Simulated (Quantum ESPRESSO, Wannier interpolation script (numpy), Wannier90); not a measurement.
# Spin Hall response of Ta, part 2 of 2

Wanted: a Wannier model of Ta with spin–orbit coupling and its spin Hall conductivity.

Quantum ESPRESSO and Wannier90; PBE, plane waves, spinors with spin–orbit coupling; Wannier interpolation.

So far. Step 2 (SCF on spinors): The run, held to time reversal, converged; its Fermi energy lies at 18.49 eV on this program's zero.

### 7. Check of the interpolation

Level of this step: PBE plane-wave DFT on spinors with spin-orbit coupling, PseudoDojo norm-conserving fully relativistic potentials; Wannier interpolation (Wannier90).

Before any sum the model is held against the path.

w.win

```
(the same file with)
geninterp = true
```

Started as:

```bash
$ OMP_NUM_THREADS=1 postw90.x w > geninterp.out
```

The log of the run:

```text
[excerpt: banners, tables of k-points and intermediate centres left out]
                                    SYSTEM
                                    ------
                              Lattice Vectors (Ang)
                    a_1    -1.651280   1.651280   1.651280
                    a_2     1.651280  -1.651280   1.651280
                    a_3     1.651280   1.651280  -1.651280
                   Unit Cell Volume:      18.01035  (Ang^3)
                        Reciprocal-Space Vectors (Ang^-1)
                    b_1     0.000000   1.902520   1.902520
                    b_2     1.902520   0.000000   1.902520
                    b_3     1.902520   1.902520  -0.000000
 *----------------------------------------------------------------------------*
 |   Site       Fractional Coordinate          Cartesian Coordinate (Ang)     |
 +----------------------------------------------------------------------------+
 | ta   1   0.00000   0.00000   0.00000   |    0.00000   0.00000   0.00000    |
 *----------------------------------------------------------------------------*
 *-------------------------------- POSTW90 -----------------------------------*
 |  Number of Wannier Functions               :                18             |
 |  Number of electrons per state             :                 1             |
 |  Scissor shift applied to conduction bands :             0.000             |
 |  Number of valence bands                   :       not defined             |
 |  Fermi energy (eV)                         :             0.000             |
 |  Output verbosity (1=low, 5=high)          :                 1             |
 |  Timing Level (1=low, 5=high)              :                 1             |
 |  Optimisation (0=memory, 3=speed)          :                 3             |
[... cut ...]
 |  Global interpolation k-points defined     :                 F             |
 *----------------------------------------------------------------------------*
 *----------------------------------------------------------------------------*
 *------------------------Generic Band Interpolation--------------------------*
 |  Compute Properties at given k-points      :                 T             |
 |  Calculate band gradients                  :                 F             |
 |  Write data into a single file             :                 T             |
 *----------------------------------------------------------------------------*
 *---------------------------------- K-MESH ----------------------------------*
 +----------------------------------------------------------------------------+
 |                    Distance to Nearest-Neighbour Shells                    |
 |                    ------------------------------------                    |
 |          Shell             Distance (Ang^-1)          Multiplicity         |
 |          -----             -----------------          ------------         |
 +----------------------------------------------------------------------------+
 | The b-vectors are chosen automatically                                     |
 | The following shells are used:                       1                     |
 +----------------------------------------------------------------------------+
 |                        Shell   # Nearest-Neighbours                        |
 |                        -----   --------------------                        |
 |                          1              12                                 |
 +----------------------------------------------------------------------------+
 | Completeness relation is fully satisfied [Eq. (B1), PRB 56, 12847 (1997)]  |
 +----------------------------------------------------------------------------+
 |                  b_k Vectors (Ang^-1) and Weights (Ang^2)                  |
 |                  ----------------------------------------                  |
 |            No.         b_k(x)      b_k(y)      b_k(z)        w_b           |
 |            ---        --------------------------------     --------        |
 +----------------------------------------------------------------------------+
 |                           b_k Directions (Ang^-1)                          |
 |                           -----------------------                          |
 |            No.           x           y           z                         |
 |            ---        --------------------------------                     |
 +----------------------------------------------------------------------------+
 Reading restart information from file w.chk :
 written on   at 21:43:12 ... done
 *---------------------------------------------------------------------------*
 |                      Generic Band Interpolation routines                  |
 *---------------------------------------------------------------------------*
 |                                All done.                                  |
 *---------------------------------------------------------------------------*
 All done: postw90 exiting
```

Wannier model against the run's bands. Electronic bands along the path, in eV, zero at the Fermi level; # counts the bands kept:

```csv
point,#1,#2,#3,#4,#5,#6,#7,#8
Γ,-7.92,-7.92,0.56,0.56,0.56,0.56,0.98,0.98
halfway,-3.66,-3.66,-1.03,-1.03,1.00,1.00,1.45,1.45
H,-3.83,-3.83,-3.83,-3.83,6.72,6.72,6.72,6.72
halfway,-2.96,-2.96,-1.94,-1.94,1.02,1.02,1.89,1.89
N,-4.40,-4.40,-1.57,-1.57,1.46,1.46,3.94,3.94
halfway,-5.65,-5.65,-0.58,-0.58,-0.18,-0.18,3.33,3.33
Γ,-7.92,-7.92,0.56,0.56,0.56,0.56,0.98,0.98
halfway,-4.60,-4.60,-1.11,-1.11,-1.00,-1.00,3.94,3.94
P,-1.71,-1.71,-1.10,-1.10,-1.10,-1.10,5.14,5.14
halfway,-1.89,-1.89,-1.63,-1.63,-1.57,-1.57,4.30,4.30
H,-3.83,-3.83,-3.83,-3.83,6.72,6.72,6.72,6.72
```

The same for DFT:

```csv
point,#1,#2,#3,#4,#5,#6,#7,#8
Γ,-7.92,-7.92,0.56,0.56,0.56,0.56,0.98,0.98
H,-3.83,-3.83,-3.83,-3.83,6.65,6.65,6.65,6.65
N,-4.40,-4.40,-1.57,-1.57,1.46,1.46,3.88,3.88
Γ,-7.92,-7.92,0.56,0.56,0.56,0.56,0.98,0.98
P,-1.71,-1.71,-1.07,-1.07,-1.07,-1.07,5.10,5.10
H,-3.83,-3.83,-3.83,-3.83,6.65,6.65,6.65,6.65
```

Numbers from this step:

* miss along the path near the Fermi energy, r.m.s.: 0.0177 eV
* miss along the path near the Fermi energy, largest: 0.0585 eV

### 8. Interpolation on dense meshes

The spin Berry curvature peaks sharply where spin–orbit coupling splits states near the Fermi energy, so the sum is repeated on finer meshes, and a temperature smooths the occupation step.

A script takes Wannier90's subspace and gauge as they are, with no iterations of its own, and reads the exact spin matrices. Pairs of states closer than 0.02 eV are damped in the spin and orbital sums (the key broadening serves the optics alone). Meshes are rounded to multiples of the Wannier mesh, and the results are averaged over the point group, which imposes its zeros and equalities. 

berry.in

```
seed = w
model = wannier90
reduce_mesh = true
fermi_energy = 18.48817
temperature = 300
threads = 4
electrons = 5
meshes = 42 42 42  90 90 90  132 132 132
outer_window = 10.36 58.65
frozen_window = 10.36 21.49
broadening = 0.1
```

Started as:

```bash
$ python berry.py berry.in
```

The log of the run:

```text
Wannier interpolation of Berry-phase quantities

 bands 38, functions 18, k-points 216 (6 6 6), neighbours 12
 states in the outer window: 32 to 36; frozen: 4 to 10
 subspace: Omega_I = 17.9577 A^2 [...]; least singular value of the projections 3.56e-02; [...]; share on the trial orbitals 0.9625
 total spread 30.8296 A^2
   n      centre (A)                     spread (A^2)
   1    0.0000    0.0000    0.0000     2.2102
   2    0.0000    0.0000    0.0000     2.2102
   3    0.0000    0.0000    0.0000     2.4146
   4    0.0000    0.0000    0.0000     2.4146
   5    0.0000    0.0000    0.0000     2.4147
   6    0.0000    0.0000    0.0000     2.4147
[...]
sums are averaged over 96 operations of the point group (48 with time reversal)
 Fermi level of the model for 5 electrons at 300 K: 18.4209 eV (-67 meV from the typed one)
 model ready after 4 s

 anomalous Hall conductivity at the Fermi level (S/cm)
   mesh            T = 0: yz          zx          xy    |  T: yz          zx          xy       seconds   points summed
   42   42   42          0.0         0.0         0.0  |         0.0         0.0         0.0      10.9     74088
   90   90   90          0.0         0.0         0.0  |         0.0         0.0         0.0       4.0     25920
  132  132  132          0.0         0.0         0.0  |         0.0         0.0         0.0      10.5     70848
 mesh 42 42 42: spin Hall z:xy x:yz y:zx    -119.7    -119.7    -119.7; orbital    4117.2    4117.2    4117.2; Nernst   0.000   0.000   0.000
 mesh 90 90 90: spin Hall z:xy x:yz y:zx    -119.4    -119.4    -119.4; orbital    4117.1    4117.1    4117.1; Nernst   0.000   0.000   0.000
 mesh 132 132 132: spin Hall z:xy x:yz y:zx    -119.7    -119.7    -119.7; orbital    4116.9    4116.9    4116.9; Nernst   0.000   0.000   0.000
 largest part removed by the averaging on the shifted mesh 42 42 42 (noise of model and mesh): ahc 0, shc 9, ohc 8

 at the Fermi level, T = 300 K: states below 5.000, density of states 1.327 /eV a cell
[...]
plasma energies xx yy zz (eV):    8.690    8.690    8.690
[...]
spin Hall conductivity ((hbar/e) S/cm); rows current, columns field
   x         0.0        0.0        0.0
             0.0        0.0     -119.7
             0.0      119.7        0.0
   y         0.0        0.0      119.7
             0.0        0.0        0.0
          -119.7        0.0        0.0
   z         0.0     -119.7        0.0
           119.7        0.0        0.0
             0.0        0.0        0.0
 orbital (atom-centred) Hall conductivity ((hbar/e) S/cm); rows current, columns field
   x         0.0        0.0        0.0
             0.0        0.0     4116.9
             0.0    -4116.9        0.0
   y         0.0        0.0    -4116.9
             0.0        0.0        0.0
          4116.9        0.0        0.0
   z         0.0     4116.9        0.0
         -4116.9        0.0        0.0
             0.0        0.0        0.0
[...]
done after 30 s
```

The job ended after 30 s (4 threads; peak memory 0.33 GiB).

Counting electrons on the dense mesh moves the Fermi energy by -67 meV from the typed one; the mesh and smearing of the self-consistent run and the miss of the model all enter. All sums of the script use the moved value.

The model follows the run's bands within 1.5 eV of the Fermi energy to 18 meV r.m.s. and 58 meV at worst, inside the 50 and 400 meV that were set as limits.

On the meshes from coarse to fine the spin Hall component z:xy at 300 K reads -120, -119 and -120 (hbar/e) S/cm. The last step changes it by under 1 %, so at the Fermi energy the sum has settled for this model.

T = 300 K, mesh [132, 132, 132]. Table of spin Hall conductivity, z:xy = x:yz = y:zx by shift of the Fermi energy, zero at the neutral filling:

```csv
shift of the Fermi energy (eV),"spin Hall conductivity, z:xy = x:yz = y:zx ((hbar/e) S/cm)"
-1.50,563
-1.40,512
-1.30,289
-1.20,41.7
-1.10,-162
-1.00,-254
-0.90,-276
-0.80,-296
-0.65,-367
-0.55,-462
-0.45,-415
-0.35,-229
-0.25,-125
-0.15,-102
-0.05,-110
0.00,-120
0.05,-134
0.15,-172
0.25,-229
0.35,-309
0.45,-420
0.55,-579
0.65,-780
0.80,-931
0.90,-1001
1.00,-1063
1.10,-1074
1.20,-1034
1.30,-994
1.40,-964
1.50,-938
```

Lorentzian half width 0.1 eV; sound only where both levels lie in the frozen window. Table of interband conductivity, Re xx = Re yy = Re zz by photon energy:

photon energy (eV), interband conductivity, Re xx = Re yy = Re zz (S/cm) and a bar:
```
    0.000        645 
    0.200        690 
    0.400        527 
    0.600        580 
    0.800        715 
    1.000        965 #
    1.200       1325 #
    1.400       1598 ##
    1.600       1720 ##
    1.800       1798 ##
    2.000       2131 ###
    2.200       2835 ####
    2.400       3700 ######
    2.600       4663 ########
    2.800       5635 #########
    3.000       6423 ###########
    3.200       7037 ############
    3.400       7402 #############
    3.600       7469 #############
    3.800       7438 #############
    4.000       7312 ############
    4.200       7242 ############
    4.400       7405 #############
    4.600       7788 #############
    4.800       8874 ###############
    5.000      11159 ###################
    5.200      13797 ########################
    5.400      17007 ##############################
    5.600      15468 ###########################
    5.800      12138 #####################
    6.000       9468 ################
```

### 9. Spin Hall conductivity by postw90

postw90 gives one component by its own formula, as a check of size and sign.

w.win

```
(the same file with)
berry = true
berry_task = shc
shc_method = qiao
berry_kmesh = 30 30 30
shc_alpha = 1
shc_beta = 2
shc_gamma = 3
kubo_adpt_smr = false
kubo_smr_fixed_en_width = 0.05
fermi_energy_min = 17.4882
fermi_energy_max = 19.4882
fermi_energy_step = 0.1
```

Started as:

```bash
$ OMP_NUM_THREADS=1 mpirun -n 4 postw90.x w > shc.out
```

The log of the run:

```text
[excerpt: banners, tables of k-points and intermediate centres left out]
                                    SYSTEM
                                    ------
                              Lattice Vectors (Ang)
                    a_1    -1.651280   1.651280   1.651280
                    a_2     1.651280  -1.651280   1.651280
                    a_3     1.651280   1.651280  -1.651280
                   Unit Cell Volume:      18.01035  (Ang^3)
                        Reciprocal-Space Vectors (Ang^-1)
                    b_1     0.000000   1.902520   1.902520
                    b_2     1.902520   0.000000   1.902520
                    b_3     1.902520   1.902520  -0.000000
 *----------------------------------------------------------------------------*
 |   Site       Fractional Coordinate          Cartesian Coordinate (Ang)     |
 +----------------------------------------------------------------------------+
 | ta   1   0.00000   0.00000   0.00000   |    0.00000   0.00000   0.00000    |
 *----------------------------------------------------------------------------*
 *-------------------------------- POSTW90 -----------------------------------*
 |  Number of Wannier Functions               :                18             |
 |  Number of electrons per state             :                 1             |
 |  Scissor shift applied to conduction bands :             0.000             |
 |  Number of valence bands                   :       not defined             |
 |  Fermi energy     :      21 steps from   17.488 to   19.488 eV             |
 |  Output verbosity (1=low, 5=high)          :                 1             |
 |  Timing Level (1=low, 5=high)              :                 1             |
 |  Optimisation (0=memory, 3=speed)          :                 3             |
[... cut ...]
 +----------------------------------------------------------------------------+
 | Completeness relation is fully satisfied [Eq. (B1), PRB 56, 12847 (1997)]  |
 +----------------------------------------------------------------------------+
 |                  b_k Vectors (Ang^-1) and Weights (Ang^2)                  |
 |                  ----------------------------------------                  |
 |            No.         b_k(x)      b_k(y)      b_k(z)        w_b           |
 |            ---        --------------------------------     --------        |
 +----------------------------------------------------------------------------+
 |                           b_k Directions (Ang^-1)                          |
 |                           -----------------------                          |
 |            No.           x           y           z                         |
 |            ---        --------------------------------                     |
 +----------------------------------------------------------------------------+
 Reading restart information from file w.chk :
 written on   at 21:43:12 ... done
 Reading overlaps from w.mmn in get_AA_R
 Reading spin matrices from w.spn in get_SS_R : Created
 Reading spin matrices from w.spn in get_SHC_R : Created
 Reading overlaps from w.mmn in get_SHC_R
 Properties calculated in module  b e r r y
   * Spin Hall Conductivity
     Qiao's SHC (Phys.Rev.B 98.214402)
     Fermi energy scan
 Calculation started
 Interpolation grid: 30 30 30
 Using fixed smearing
       fixed smearing width    0.050 eV
 Output data files related to Spin Hall conductivity:
   * w-shc-fermiscan.dat
 All done: postw90 exiting
```

T = 0 K, mesh [30, 30, 30]. Spin Hall conductivity, z:xy against shift of the Fermi energy, zero at the Fermi energy typed for the model:

```csv
shift of the Fermi energy (eV),"spin Hall conductivity, z:xy ((hbar/e) S/cm)"
-1.000,-230
-0.900,-300
-0.800,-282
-0.700,-289
-0.600,-480
-0.500,-421
-0.400,-161
-0.300,-39.7
-0.200,-55.4
-0.100,-63.7
0.000,-57.3
0.100,-126
0.200,-153
0.300,-203
0.400,-361
0.500,-476
0.600,-699
0.700,-778
0.800,-849
0.900,-919
1.000,-968
```

The scan is centred on the Fermi energy typed for the model. At zero temperature and on this coarse mesh it is a rough check: at zero shift it gives -57.3, and the dense sum at 300 K gave -120 for this component, at a Fermi energy moved by -67 meV. The two also damp close pairs of states differently (0.05 and 0.02 eV), which matters where spin–orbit splittings are that small.

### 10. By hand

The volume an atom is 18.01 Å³, and its cube root, d = 2.62 Å, serves as a length scale. One conductance quantum over that length gives (e²/h)/d = 3.874×10⁻⁵ S / 2.62×10⁻⁸ cm = 1479 S/cm. The computed -120 (ħ/e) × S/cm is -0.08 of that. For a sample with a resistivity of 50 μΩ cm (σ = 2×10⁴ S/cm, a value assumed for the example) the spin Hall angle, θ = (2e/ħ) σ_s/σ, would be 2 × -120/20000 = -1.2 %; authors who leave out the factor 2 quote half of that.

### 11. Outcome

```json
{"spin Hall conductivity z:xy (spin:current,field) at 300 K": "-120 (hbar/e) S/cm", "Wannier functions": "18, miss along the path 18 meV r.m.s. near the Fermi energy"}
```

The spin Hall conductivity z:xy is -120 (hbar/e) S/cm. Along the transition series the intrinsic spin Hall conductivity tends to be negative up to about seven s and d electrons an atom and positive beyond, following the sign of L·S. This crystal has 5, and its sign follows the trend. Only the intrinsic part is computed; wherever there are carriers, scattering adds side-jump and skew parts of either sign.

[Logs and program files are shortened in this print: banners, set-up blocks, solver, clock and traceback lines can be left out without a mark of their own.]

[Logs are printed without paths, hosts, clocks, repeated set-up lines and the standing remarks that a program may print on its own settings, such as how far it seeks lower states.]

[Hosts, paths, dates, database ids (printed as entryN), source tags and the programs' standing remarks are cut or masked in the printed files.]

[Where a cell is said to come from a database of computed structures, the database is the Materials Project.]

[Lattice constants of own cells that a recipe calls measured were typed without a cited source.]

[This study's Quantum ESPRESSO runs used version 7.5.]
